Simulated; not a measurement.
# V_C in SiC (F-43m), charge −2

One charge state (−2) of a vacancy in SiC (F-43m), run in a cell of 54 host atoms with 1 C taken out.

Method: plane-wave PAW DFT, r2SCAN; relaxation and single points of a defect supercell at fixed charge in a uniform background.

## Step 1: The structure

The cell holds 53 atoms: 27 Si and 26 C. Its edges and angles: a = 9.519 Å, b = 9.519 Å, c = 9.519 Å, α = 60.0°, β = 60.0°, γ = 60.0°. It derives from SiC (space group F-43m). Nearest the centre at fractional (0.417, 0.417, 0.417): Si27 at 1.94 Å, Si44 at 1.94 Å, Si28 at 1.94 Å, Si32 at 1.94 Å, C24 at 3.17 Å, C26 at 3.17 Å, C45 at 3.17 Å, C16 at 3.17 Å. The cell carries charge −2.

The host's dielectric constants go in as inputs: 7.06 for the electrons alone, 10.43 with the ions, computed on the host (DFPT, PBEsol, on the r2SCAN cell), and a cell off the functional's own equilibrium shifts the ionic part.

The relaxed host is scaled by +3.0 % along all axes; the dielectric constants are those of the unstrained host.

The cell's shortest repeat is 9.5 Å.

The total moment is held at 2 μB.

## Step 2: Geometry, r2SCAN

Each atom starts 0.05 Å or so off its site in a random direction: a symmetric start keeps its symmetry, and would miss off-centre moves and Jahn–Teller distortions. Forces are taken on a 2×2×2 shifted mesh. The cell holds 2 electrons more than the neutral one, with a uniform background that keeps it neutral on the whole. The moment is locked at 2 μB to get this spin state; other moments, where tried, are runs of their own.

Contents of qm2_M2.relax/input.yaml:

```yaml
crystal:
  lattice:
    - [0.0, 6.73093539, 6.73093539]
    - [6.73093539, 0.0, 6.73093539]
    - [6.73093539, 6.73093539, 0.0]
  atoms:
    - { symbol: Si, position: [0.0, 0.0, 0.0] }
    - { symbol: C, position: [0.08333333, 0.08333333, 0.08333333] }
    - { symbol: Si, position: [0.0, 0.0, 0.33333333] }
    - { symbol: C, position: [0.08333333, 0.08333333, 0.41666667] }
    - { symbol: Si, position: [0.0, 0.0, 0.66666667] }
    - { symbol: C, position: [0.08333333, 0.08333333, 0.75] }
    - { symbol: Si, position: [0.0, 0.33333333, 0.0] }
    - { symbol: C, position: [0.08333333, 0.41666667, 0.08333333] }
    - { symbol: Si, position: [0.0, 0.33333333, 0.33333333] }
    - { symbol: C, position: [0.08333333, 0.41666667, 0.41666667] }
    - { symbol: Si, position: [0.0, 0.33333333, 0.66666667] }
    - { symbol: C, position: [0.08333333, 0.41666667, 0.75] }
    - { symbol: Si, position: [0.0, 0.66666667, 0.0] }
    - { symbol: C, position: [0.08333333, 0.75, 0.08333333] }
    - { symbol: Si, position: [0.0, 0.66666667, 0.33333333] }
    - { symbol: C, position: [0.08333333, 0.75, 0.41666667] }
    - { symbol: Si, position: [0.0, 0.66666667, 0.66666667] }
    - { symbol: C, position: [0.08333333, 0.75, 0.75] }
    - { symbol: Si, position: [0.33333333, 0.0, 0.0] }
    - { symbol: C, position: [0.41666667, 0.08333333, 0.08333333] }
    - { symbol: Si, position: [0.33333333, 0.0, 0.33333333] }
    - { symbol: C, position: [0.41666667, 0.08333333, 0.41666667] }
    - { symbol: Si, position: [0.33333333, 0.0, 0.66666667] }
    - { symbol: C, position: [0.41666667, 0.08333333, 0.75] }
    - { symbol: Si, position: [0.33333333, 0.33333333, 0.0] }
    - { symbol: C, position: [0.41666667, 0.41666667, 0.08333333] }
    - { symbol: Si, position: [0.33333333, 0.33333333, 0.33333333] }
    - { symbol: Si, position: [0.33333333, 0.33333333, 0.66666667] }
    - { symbol: C, position: [0.41666667, 0.41666667, 0.75] }
    - { symbol: Si, position: [0.33333333, 0.66666667, 0.0] }
    - { symbol: C, position: [0.41666667, 0.75, 0.08333333] }
    - { symbol: Si, position: [0.33333333, 0.66666667, 0.33333333] }
    - { symbol: C, position: [0.41666667, 0.75, 0.41666667] }
    - { symbol: Si, position: [0.33333333, 0.66666667, 0.66666667] }
    - { symbol: C, position: [0.41666667, 0.75, 0.75] }
    - { symbol: Si, position: [0.66666667, 0.0, 0.0] }
    - { symbol: C, position: [0.75, 0.08333333, 0.08333333] }
    - { symbol: Si, position: [0.66666667, 0.0, 0.33333333] }
    - { symbol: C, position: [0.75, 0.08333333, 0.41666667] }
    - { symbol: Si, position: [0.66666667, 0.0, 0.66666667] }
    - { symbol: C, position: [0.75, 0.08333333, 0.75] }
    - { symbol: Si, position: [0.66666667, 0.33333333, 0.0] }
    - { symbol: C, position: [0.75, 0.41666667, 0.08333333] }
    - { symbol: Si, position: [0.66666667, 0.33333333, 0.33333333] }
    - { symbol: C, position: [0.75, 0.41666667, 0.41666667] }
    - { symbol: Si, position: [0.66666667, 0.33333333, 0.66666667] }
    - { symbol: C, position: [0.75, 0.41666667, 0.75] }
    - { symbol: Si, position: [0.66666667, 0.66666667, 0.0] }
    - { symbol: C, position: [0.75, 0.75, 0.08333333] }
    - { symbol: Si, position: [0.66666667, 0.66666667, 0.33333333] }
    - { symbol: C, position: [0.75, 0.75, 0.41666667] }
    - { symbol: Si, position: [0.66666667, 0.66666667, 0.66666667] }
    - { symbol: C, position: [0.75, 0.75, 0.75] }
  host:
    repeats: [3, 3, 3]
    atoms:
      - { symbol: Si, position: [0.0, 0.0, 0.0] }
      - { symbol: C, position: [0.25, 0.25, 0.25] }
total_charge: -2
basis:
  ecutwfc: 500
  xc_grid: 2
hamiltonian:
  xc: r2scan
  pseudopotentials: { kind: paw, paw: { folder: soft_1 } }
kpoints:
  mp_grid: { grid: [2, 2, 2], shift: [0.5, 0.5, 0.5] }
magnetization:
  spin_polarized: true
  initial_magnetization: 2
  spin_locking: { lock_magnetization: hard }
scf:
  occupations: { method: fixed }
  max_iter: 60
output:
  forces: true
  charged_corrections:
    epsilon: 7.06
    static_epsilon: 10.43
    defect_position: [0.416667, 0.416667, 0.416667]
relax:
  f_tol: 0.02
  max_steps: 80
  random_displacement: { amplitude: 0.05, seed: 5756 }
checkpoint:
  write: "../qm2_M2.relax.run"
  compress: false
  write_wavefunctions: true
  write_every: 100000
```

Command:

```bash
dft run input.yaml --threads 4 --pin off --max-ram 7536MiB --backend cpu --events-out ev --progress --plain --runs-dir out
```

Numbers of over 12 decimals in the logs are rounded to 6 here.

The program printed:

```text
[... repeated set-up lines and file paths are left out, and long positions are rounded to six places ...]
Warning: This run holds its total moment fixed (magnetization.spin_locking.lock_magnetization: hard) and mixes its density by anderson or broyden (scf.mixing.algorithm, typed or taken by auto). [...]
Engine: dft, aarch64-unknown-linux-gnu
Pseudopotentials: kind: paw
Pseudopotential: Si, paw, valence charge 4, recommended cutoff 500 eV (meta_gga), soft_1/Si.paw
Pseudopotential: C, paw, valence charge 4, recommended cutoff 500 eV (meta_gga), soft_1/C.paw
Functional definition: r2SCAN
  parameter k0 = 0.174
  parameter k1 = 0.065
  parameter a1 = 4.9479
  exchange = r2scan_x(k0 = k0, k1 = k1, a1 = a1)
  correlation = r2scan_c
Crystal: 53 atoms, lattice volume = 609.897 Å³
Basis set: ecut = 500 eV, 15473 PW (Γ), exchange–correlation on 144×144×144 points (8 copies of the dense FFT grid, shifted against one another)
Bands: 161, of which v1, the nominal top of the filled ones, is band 107 counted from 1 (106 counted from 0)
Symmetry: 1 space group operations
k-points: 4 of 8 (time reversal used)
Non-local potential: Si, projectors of the file, l = 0: 2, l = 1: 2, l = 2: 1
Non-local potential: C, projectors of the file, l = 0: 2, l = 1: 2, l = 2: 1
PAW form: soft (Blöchl's): semilocal exchange-correlation on the pseudo side does not see the compensation charge
PAW frozen core: Si, regenerated for the run's functional (the file was generated under x = pbe(κ = 0.804, μ = 0.219515), c = pbe(β = 0.066725))
PAW frozen core: C, regenerated for the run's functional (the file was generated under x = pbe(κ = 0.804, μ = 0.219515), c = pbe(β = 0.066725))
PAW one-centre angular grid: Si, 302 points (default); XC on 160 Gauss nodes
PAW one-centre angular grid: C, 302 points (default); XC on 219 of its mesh's 2255 points in the sphere
Initial density: superposition of atomic densities (chi_scale 0.1, normalization cell)
Starting moments: Σ|m| = 2 μB on 53 of 53 sites
Initial wavefunctions: pseudopotential atomic-orbital guess
Functional: x = r2scan, c = r2scan; τ floored in thin density (d = 2e-4 eV/Å³)
SCF iter   1: F=—  HF=-23812.105833 eV  |F-HF|=—  |Δ(HF+E_count)|=         —  Δρ=6.16e-2 (↑6.01e-2 ↓6.16e-2)  dr2=1.18e2  dr2_τ=2.96e0  dr2_m=5.15e-2  M=2.000 μB ∫|m|=2.000 μB  β_m=1.20  ethr=3.10e-3  ⟨swp⟩=5.0  Hψ=4508  notcnv=0  defer=400
preconditioner: auto → Resta (q_TF=auto, 2.291 Å⁻¹)  ε∞=4.0  [insulator: Δε(μ)=0.112 eV  Ē_g=12.707 eV  n_scr=136 (ndim 8)  ℏωp=22.0 eV  f_vac=0.000  ε∞_Penn≈4.0]
spin=Collinear: Resta preconditioning applied to the charge; magnetization (m = ρ↑ − ρ↓) channel mixes plain (no charge-response kernel on spin).
SCF iter   2: F=—  HF=-23789.842116 eV  |F-HF|=—  |Δ(HF+E_count)|=    2.23e1  Δρ=3.52e-2 (↑3.52e-2 ↓3.50e-2)  dr2=3.70e1  dr2_τ=1.53e-1  dr2_m=6.23e-3  M=2.000 μB ∫|m|=2.061 μB  β_m=1.20  ethr=3.10e-3  ⟨swp⟩=3.0  Hψ=2271  notcnv=0  defer=408  κ⁻¹=1.0e0(r=1)
SCF iter   3: F=—  HF=-23783.671983 eV  |F-HF|=—  |Δ(HF+E_count)|=    6.17e0  Δρ=1.44e-2 (↑1.44e-2 ↓1.43e-2)  dr2=3.41e0  dr2_τ=1.44e-2  dr2_m=1.32e-3  M=2.000 μB ∫|m|=2.444 μB  β_m=1.20  ethr=3.10e-3  ⟨swp⟩=3.0  Hψ=2053  notcnv=0  defer=410  κ⁻¹=5.9e-2(r=2)
SCF iter   4: F=—  HF=-23784.001741 eV  |F-HF|=—  |Δ(HF+E_count)|=   3.30e-1  Δρ=9.53e-3 (↑9.53e-3 ↓9.50e-3)  dr2=1.28e0  dr2_τ=6.24e-3  dr2_m=2.52e-4  M=2.000 μB ∫|m|=2.627 μB  β_m=1.20  ethr=1.59e-3  ⟨swp⟩=1.9  Hψ=1445  notcnv=0  defer=414  κ⁻¹=3.9e-3(r=3)
SCF iter   5: F=—  HF=-23784.215310 eV  |F-HF|=—  |Δ(HF+E_count)|=   2.14e-1  Δρ=9.94e-4 (↑9.94e-4 ↓9.78e-4)  dr2=2.02e-2  dr2_τ=2.72e-4  dr2_m=3.18e-4  M=2.000 μB ∫|m|=2.784 μB  β_m=1.20  ethr=5.98e-4  ⟨swp⟩=3.4  Hψ=1795  notcnv=0  defer=410  κ⁻¹=1.2e-4(r=4)
SCF iter   6: F=—  HF=-23784.219757 eV  |F-HF|=—  |Δ(HF+E_count)|=   4.45e-3  Δρ=6.91e-4 (↑6.83e-4 ↓6.91e-4)  dr2=8.32e-3  dr2_τ=4.84e-5  dr2_m=3.81e-5  M=2.000 μB ∫|m|=2.752 μB  β_m=1.20  ethr=9.43e-6  ⟨swp⟩=2.4  Hψ=1576  notcnv=0  defer=416  κ⁻¹=6.8e-5(r=5)
SCF iter   7: F=—  HF=-23784.222187 eV  |F-HF|=—  |Δ(HF+E_count)|=   2.43e-3  Δρ=3.22e-4 (↑3.22e-4 ↓3.18e-4)  dr2=1.92e-3  dr2_τ=7.97e-6  dr2_m=1.46e-5  M=2.000 μB ∫|m|=2.724 μB  β_m=1.20  ethr=3.89e-6  ⟨swp⟩=2.4  Hψ=1958  notcnv=0  defer=416  κ⁻¹=4.2e-6(r=6)
SCF iter   8: F=—  HF=-23784.222791 eV  |F-HF|=—  |Δ(HF+E_count)|=   6.05e-4  Δρ=1.23e-4 (↑1.22e-4 ↓1.23e-4)  dr2=3.72e-4  dr2_τ=1.48e-6  dr2_m=6.29e-6  M=2.000 μB ∫|m|=2.730 μB  β_m=1.20  ethr=8.96e-7  ⟨swp⟩=2.1  Hψ=1562  notcnv=0  defer=416  κ⁻¹=1.7e-6(r=7)
SCF iter   9: F=—  HF=-23784.222922 eV  |F-HF|=—  |Δ(HF+E_count)|=   1.30e-4  Δρ=3.88e-5 (↑3.67e-5 ↓3.88e-5)  dr2=2.95e-5  dr2_τ=1.31e-7  dr2_m=8.69e-7  M=2.000 μB ∫|m|=2.735 μB  β_m=1.20  ethr=1.74e-7  ⟨swp⟩=2.1  Hψ=1649  notcnv=0  defer=416  κ⁻¹=3.7e-7(r=8)
SCF iter  10: F=—  HF=-23784.222932 eV  |F-HF|=—  |Δ(HF+E_count)|=   1.05e-5  Δρ=1.76e-5 (↑1.76e-5 ↓1.73e-5)  dr2=5.52e-6  dr2_τ=3.15e-8  dr2_m=8.73e-8  M=2.000 μB ∫|m|=2.735 μB  β_m=1.20  ethr=4.67e-9  ⟨swp⟩=5.0  Hψ=3796  notcnv=0  κ⁻¹=1.5e-7(r=8)
SCF iter  11: F=-23784.222932 eV  HF=-23784.222932 eV  |F-HF|=6.54e-8  |Δ(HF+E_count)|=   4.16e-7  Δρ=9.56e-6 (↑9.42e-6 ↓9.56e-6)  dr2=1.64e-6  dr2_τ=9.02e-9  dr2_m=2.21e-8  M=2.000 μB ∫|m|=2.735 μB  ethr=2.58e-9  ⟨swp⟩=4.0  Hψ=3061  notcnv=0
SCF 1 converged in 11 iterations: F = -23784.222932 eV  dr2 = 1.64e-6
  greatest PAW one-centre occupation: 0.662 electrons in one spin orbital (limit 2), on the C atom at site 42 (counted from 0), in its partial waves of l = 0
relax step   1: F+E_penalty+E_count = -23784.22293177 eV  Δ(F+E_penalty+E_count) = +0.000e0 eV  max|allowed force component| = 1.421e0 eV/Å  Δτ_max = 0.0000 Å  (11 SCF iters, dr2 threshold 1.00e-5 eV, accepted)
[... the SCF cycles and remarks between the steps are left out from here to the last step ...]
relax step   2: F+E_penalty+E_count = -23785.22088568 eV  Δ(F+E_penalty+E_count) = -9.980e-1 eV  max|allowed force component| = 8.622e-1 eV/Å  Δτ_max = 0.0710 Å  (7 SCF iters, dr2 threshold 1.00e-4 eV, accepted)
relax step   3: F+E_penalty+E_count = -23785.61014499 eV  Δ(F+E_penalty+E_count) = -3.893e-1 eV  max|allowed force component| = 2.505e-1 eV/Å  Δτ_max = 0.0454 Å  (7 SCF iters, dr2 threshold 4.65e-5 eV, accepted)
relax step   4: F+E_penalty+E_count = -23785.66602175 eV  Δ(F+E_penalty+E_count) = -5.588e-2 eV  max|allowed force component| = 1.532e-1 eV/Å  Δτ_max = 0.0345 Å  (9 SCF iters, dr2 threshold 5.30e-6 eV, accepted)
[...]
SCF iter   3: F=—  HF=-23785.757171 eV  |F-HF|=—  |Δ(HF+E_count)|=   2.57e-5  Δρ=6.33e-5 (↑6.08e-5 ↓6.33e-5)  dr2=8.36e-5  dr2_τ=1.36e-7  dr2_m=2.74e-7  M=2.000 μB ∫|m|=2.116 μB  β_m=1.20  ethr=1.78e-7  ⟨swp⟩=2.0  Hψ=1557  notcnv=0  defer=380  κ⁻¹=1.8e-1(r=2)
SCF iter   4: F=—  HF=-23785.756955 eV  |F-HF|=—  |Δ(HF+E_count)|=   2.16e-4  Δρ=2.38e-5 (↑2.32e-5 ↓2.38e-5)  dr2=1.28e-5  dr2_τ=3.15e-8  dr2_m=2.52e-7  M=2.000 μB ∫|m|=2.116 μB  β_m=1.20  ethr=3.91e-8  ⟨swp⟩=2.0  Hψ=1557  notcnv=0  defer=376  κ⁻¹=1.6e-2(r=3)
SCF iter   5: F=—  HF=-23785.756959 eV  |F-HF|=—  |Δ(HF+E_count)|=   3.99e-6  Δρ=9.38e-6 (↑8.33e-6 ↓9.38e-6)  dr2=2.14e-6  dr2_τ=4.45e-9  dr2_m=2.56e-8  M=2.000 μB ∫|m|=2.116 μB  β_m=1.20  ethr=5.97e-9  ⟨swp⟩=2.5  Hψ=1731  notcnv=0  defer=376  κ⁻¹=2.5e-3(r=4)
SCF iter   6: F=—  HF=-23785.756959 eV  |F-HF|=—  |Δ(HF+E_count)|=   6.41e-7  Δρ=4.36e-6 (↑4.06e-6 ↓4.36e-6)  dr2=3.63e-7  dr2_τ=1.03e-9  dr2_m=1.15e-8  M=2.000 μB ∫|m|=2.116 μB  β_m=1.20  ethr=9.99e-10  ⟨swp⟩=2.0  Hψ=1560  notcnv=0  defer=376  κ⁻¹=8.8e-4(r=5)
SCF iter   7: F=—  HF=-23785.756959 eV  |F-HF|=—  |Δ(HF+E_count)|=   1.49e-7  Δρ=2.31e-6 (↑2.31e-6 ↓2.27e-6)  dr2=1.20e-7  dr2_τ=3.00e-10  dr2_m=6.91e-10  M=2.000 μB ∫|m|=2.116 μB  β_m=1.20  ethr=4.67e-11  ⟨swp⟩=4.5  Hψ=3774  notcnv=0  κ⁻¹=1.4e-4(r=6)
SCF iter   8: F=-23785.756959 eV  HF=-23785.756959 eV  |F-HF|=6.99e-9  |Δ(HF+E_count)|=   3.80e-8  Δρ=7.73e-7 (↑7.57e-7 ↓7.73e-7)  dr2=1.00e-8  dr2_τ=4.59e-11  dr2_m=4.13e-10  M=2.000 μB ∫|m|=2.116 μB  ethr=4.67e-11  ⟨swp⟩=4.0  Hψ=3655  notcnv=0
SCF 14 converged in 8 iterations: F = -23785.756959 eV  dr2 = 1.00e-8
relax step  14: F+E_penalty+E_count = -23785.75695941 eV  Δ(F+E_penalty+E_count) = -2.706e-4 eV  max|allowed force component| = 8.309e-3 eV/Å  Δτ_max = 0.0096 Å  (8 SCF iters, accepted)
NSCF: frozen V_eff on 4 k-points
the band table was solved once a step of the walk had ended and its energy, with any forces and stress, was formed, with the checks that follow a solve (7631 applications of the Hamiltonian). They found nothing against the state; [...]
iter 1 solved again at ethr=4.70e-12 eV; its pass at ethr=3.10e-3 eV (dr2=1.01e-8 eV) is discarded
SCF iter   1: F=—  HF=-23785.756959 eV  |F-HF|=—  |Δ(HF+E_count)|=         —  Δρ=7.73e-7 (↑7.57e-7 ↓7.73e-7)  dr2=1.00e-8  dr2_τ=4.59e-11  dr2_m=4.13e-10  M=2.000 μB ∫|m|=2.116 μB  β_m=1.20  ethr=4.70e-12  ⟨swp⟩=1.0  Hψ=3600  notcnv=0
SCF iter   2: F=-23785.756959 eV  HF=-23785.756959 eV  |F-HF|=3.43e-9  |Δ(HF+E_count)|=   5.80e-9  Δρ=5.50e-7 (↑5.48e-7 ↓5.50e-7)  dr2=5.63e-9  dr2_τ=1.85e-11  dr2_m=3.01e-11  M=2.000 μB ∫|m|=2.116 μB  ethr=4.68e-12  ⟨swp⟩=3.0  Hψ=2666  notcnv=0
SCF 15 converged in 2 iterations: F = -23785.756959 eV  dr2 = 5.63e-9
NSCF: frozen V_eff on 4 k-points
the band table was solved once a step of the walk had ended and its energy, with any forces and stress, was formed, with the checks that follow a solve (4843 applications of the Hamiltonian). They found nothing against the state; [...]
SCF converged after 2 iterations
Stability not checked: this state was not tested for a lower state beside it, because the mixer in use, unlike msr1, does not test its closes by its own steps (another_mixer; see scf.mixing.algorithm and scf.lower_state_search)
Magnetization: 2.0000 μB (108.0000 up, 106.0000 down)
Absolute magnetization: 2.1198 μB (∫|ρ↑−ρ↓|, with the PAW one-centre terms)
Spin contamination: 0.0256 ħ² per cell (⟨S²⟩ above its minimum at these occupations)
Per-site moments (μB) at R_I (Å): [(0.000397952, 0.800946), (-0.00114646, 0.800946), (0.00415541, 0.789896), [... 50 left out ...]
Free energy (F): -23785.756959 eV
Harris-Foulkes:  -23785.756959 eV  (|F-HF|=3.43e-9)
Internal energy: -23785.756959 eV  (E = F + TS)
E sigma→0 (E₀):  -23785.756959 eV
Fermi energy:    10.293391 (↑ 10.293391, ↓ 10.121701) eV
--- Per-component energies (eV) ---
  E_band       = 491.273897
  E_kinetic    = 3422.411324
  E_local      = -2711.223718  (includes V_loc(G=0)·N_el)
  E_nonlocal   = 1150.519689
  E_hartree    = 901.319109
  E_xc         = -2665.680576
  E_vxc        = -3081.857236  (∫ρ·V_xc dr)
  E_paw        = -16627.018355  (= ΣΔE_a)
  E_vpaw       = -235.498507  (= ΣTr[D̂ρ^β])
  E_aug_tail   = 0.000408  (compensation charges beyond the density's cutoff)
  E_vtau       = 144.283768  (kinetic-family band-sum trace: ∫τ·v_τ [+ j·A + Jᵃ·Aᵃ] dr)
  E_ewald      = -7253.377026
  E_core_change = -2.707815  (= ΣΔE_core)
  E_smearing   = -0.000000  (= −TS)
  E_closure    = -0.000000  (closes the sum)
  E_deformation_potential = -32.687132  (in the stress; not in F)
  Σ components = -23785.756959   (vs F -23785.756959, Δ=0.00e0)
--- Forces (eV/Å), atoms counted from 1 ---
  atom   1  Si     0.00225333    -0.00139935    -0.00212813
  atom   2  C      0.00068002    -0.00125908    -0.00053754
  [... 7 atoms left out ...]
  atom  10  C      0.00329092     0.00636935     0.00500142
  [... 1 atom left out ...]
  atom  12  C     -0.00427925     0.00104272     0.00616887
  [... 3 atoms left out ...]
  atom  16  C     -0.00219986     0.00218288    -0.00069533
  [... 7 atoms left out ...]
  atom  24  C     -0.00481637     0.00162062     0.00056993
  [... 1 atom left out ...]
  atom  26  C     -0.00260790     0.00329461     0.00469967
  atom  27  Si     0.00497330    -0.00773044    -0.00219913
  atom  28  Si     0.00726630    -0.00006914    -0.00823517
  atom  29  C     -0.00399961    -0.00261314     0.00158000
  [... 2 atoms left out ...]
  atom  32  Si     0.00440234    -0.00700170     0.00020272
  [... 11 atoms left out ...]
  atom  44  Si    -0.00738642     0.00679001     0.00423115
  [... 9 atoms left out ...]
  max |Σ_I F_I| component: 5.04e-3 eV/Å
--- Charged-cell corrections in eV (Makov–Payne, q = -2.000 e, ε = 10.430) ---
  F (periodic)     = -23785.756959  (uncorrected; the corrections below are reported, never added to it)
  E_corr1          = +0.940412  (monopole, q²α_M/2εL)
  F Makov-Payne    = -23784.816547  (F + E_corr1; no measured alignment; for a localised charge, not one spread in a band: unchecked)
  no potential alignment in this run, which stands beside a crystal: run the host's input off dft write-host-input, and read the two finished runs by dft place-levels (neither reads a slab, a wire or a sheet, whose cell leaves a vacuum)
--- Band table (eV; the first three rows and the last of 8) ---
  k-point 0 ↑: bands = ["-7.2322", "-6.2241", "-5.6240", "-5.6099", [... 153 left out ...] "16.0916", "16.1213", "16.4053", "16.5662"]
  k-point 1 ↑: bands = ["-6.9048", "-6.5409", "-6.2244", "-5.9122", [... 153 left out ...] "16.0039", "16.1012", "16.1590", "16.2935"]
  [... further k-points left out ...]
--- Relaxed structure (14 steps of the walk, 13 accepted, 0 SCFs on fresh bases) ---
  F+E_penalty+E_count = -23785.75695941 eV   max|allowed force component| = 8.309e-3 eV/Å
  atoms:
    - { symbol: Si, position: [7.93008815414719e-5, 0.000676, -3.157988058669764e-5] }
    - { symbol: C, position: [0.082772, 0.084240, 0.083536] }
    [... 7 atoms left out ...]
    - { symbol: C, position: [0.085325, 0.417029, 0.416328] }
    [... 1 atom left out ...]
    - { symbol: C, position: [0.078390, 0.419086, 0.752808] }
    [... 3 atoms left out ...]
    - { symbol: C, position: [0.078422, 0.753497, 0.418383] }
    [... 7 atoms left out ...]
    - { symbol: C, position: [0.415700, 0.084885, 0.750151] }
    [... 1 atom left out ...]
    - { symbol: C, position: [0.418189, 0.417817, 0.079289] }
    - { symbol: Si, position: [0.354194, 0.334203, 0.333570] }
    - { symbol: Si, position: [0.331561, 0.346704, 0.654103] }
    - { symbol: C, position: [0.415391, 0.418659, 0.752617] }
    [... 2 atoms left out ...]
    - { symbol: Si, position: [0.331541, 0.654848, 0.346001] }
    [... 11 atoms left out ...]
    - { symbol: Si, position: [0.649039, 0.331817, 0.331130] }
    [... 9 atoms left out ...]
```

It took 13 min on 4 threads of Arm Neoverse V1, shared host; peak memory 3.4 GiB; 51 min of CPU time.

The steps of the relaxation:

```tsv
step	energy less that of the first step (eV)	largest force component (eV/Å)
1	0.0000	1.4206
2	-0.9980	0.8622
3	-1.3872	0.2505
4	-1.4431	0.1532
5	-1.4649	0.1193
6	-1.4705	0.1720
7	-1.4790	0.1493
8	-1.5002	0.2021
9	-1.4994	0.2736
10	-1.5212	0.1423
11	-1.5290	0.0864
12	-1.5332	0.0357
13	-1.5338	0.0247
14	-1.5340	0.0083
```

Relaxation step 9 was tried and not accepted.

The atoms that moved most (Å, from the sites as typed, ahead of the random displacement, the mean shift of all atoms taken out):

```tsv
atom	dx	dy	dz	length
Si27	0.003	0.146	0.146	0.206
Si44	-0.029	-0.129	-0.129	0.185
Si28	0.001	-0.092	0.077	0.121
Si32	0.001	0.077	-0.092	0.120
C39	-0.031	0.022	-0.015	0.041
C43	-0.031	-0.015	0.022	0.041
C12	0.031	-0.010	-0.018	0.037
C16	0.031	-0.017	-0.010	0.037
```

The largest force component ends at 0.0083 eV/Å, within the tolerance of 0.02 eV/Å. The energy fell by 1.53 eV, counted from the randomly displaced start.

Neighbours of the ideal centre at the end:

```tsv
atom	distance (Å)
Si27	1.776
Si44	1.811
Si28	1.847
Si32	1.853
C45	3.142
C10	3.154
C24	3.166
C31	3.173
C22	3.196
C26	3.199
C29	3.201
C39	3.204
C33	3.205
C43	3.207
C12	3.210
C16	3.213
```

[end of part 1 of 2]

[Logs are printed without paths, hosts, clocks, repeated set-up lines and the standing remarks that a program may print on its own settings, such as how far it seeks lower states.]

[Hosts, paths, dates, database ids (printed as entryN), source tags and the programs' standing remarks are cut or masked in the printed files.]

[A defect's name tells the site on which it was built; relaxed atoms can leave that site.]

[For some hosts the program warned that the k-mesh of the response run may be too coarse for force constants and the static dielectric constant; such warnings are not shown here.]
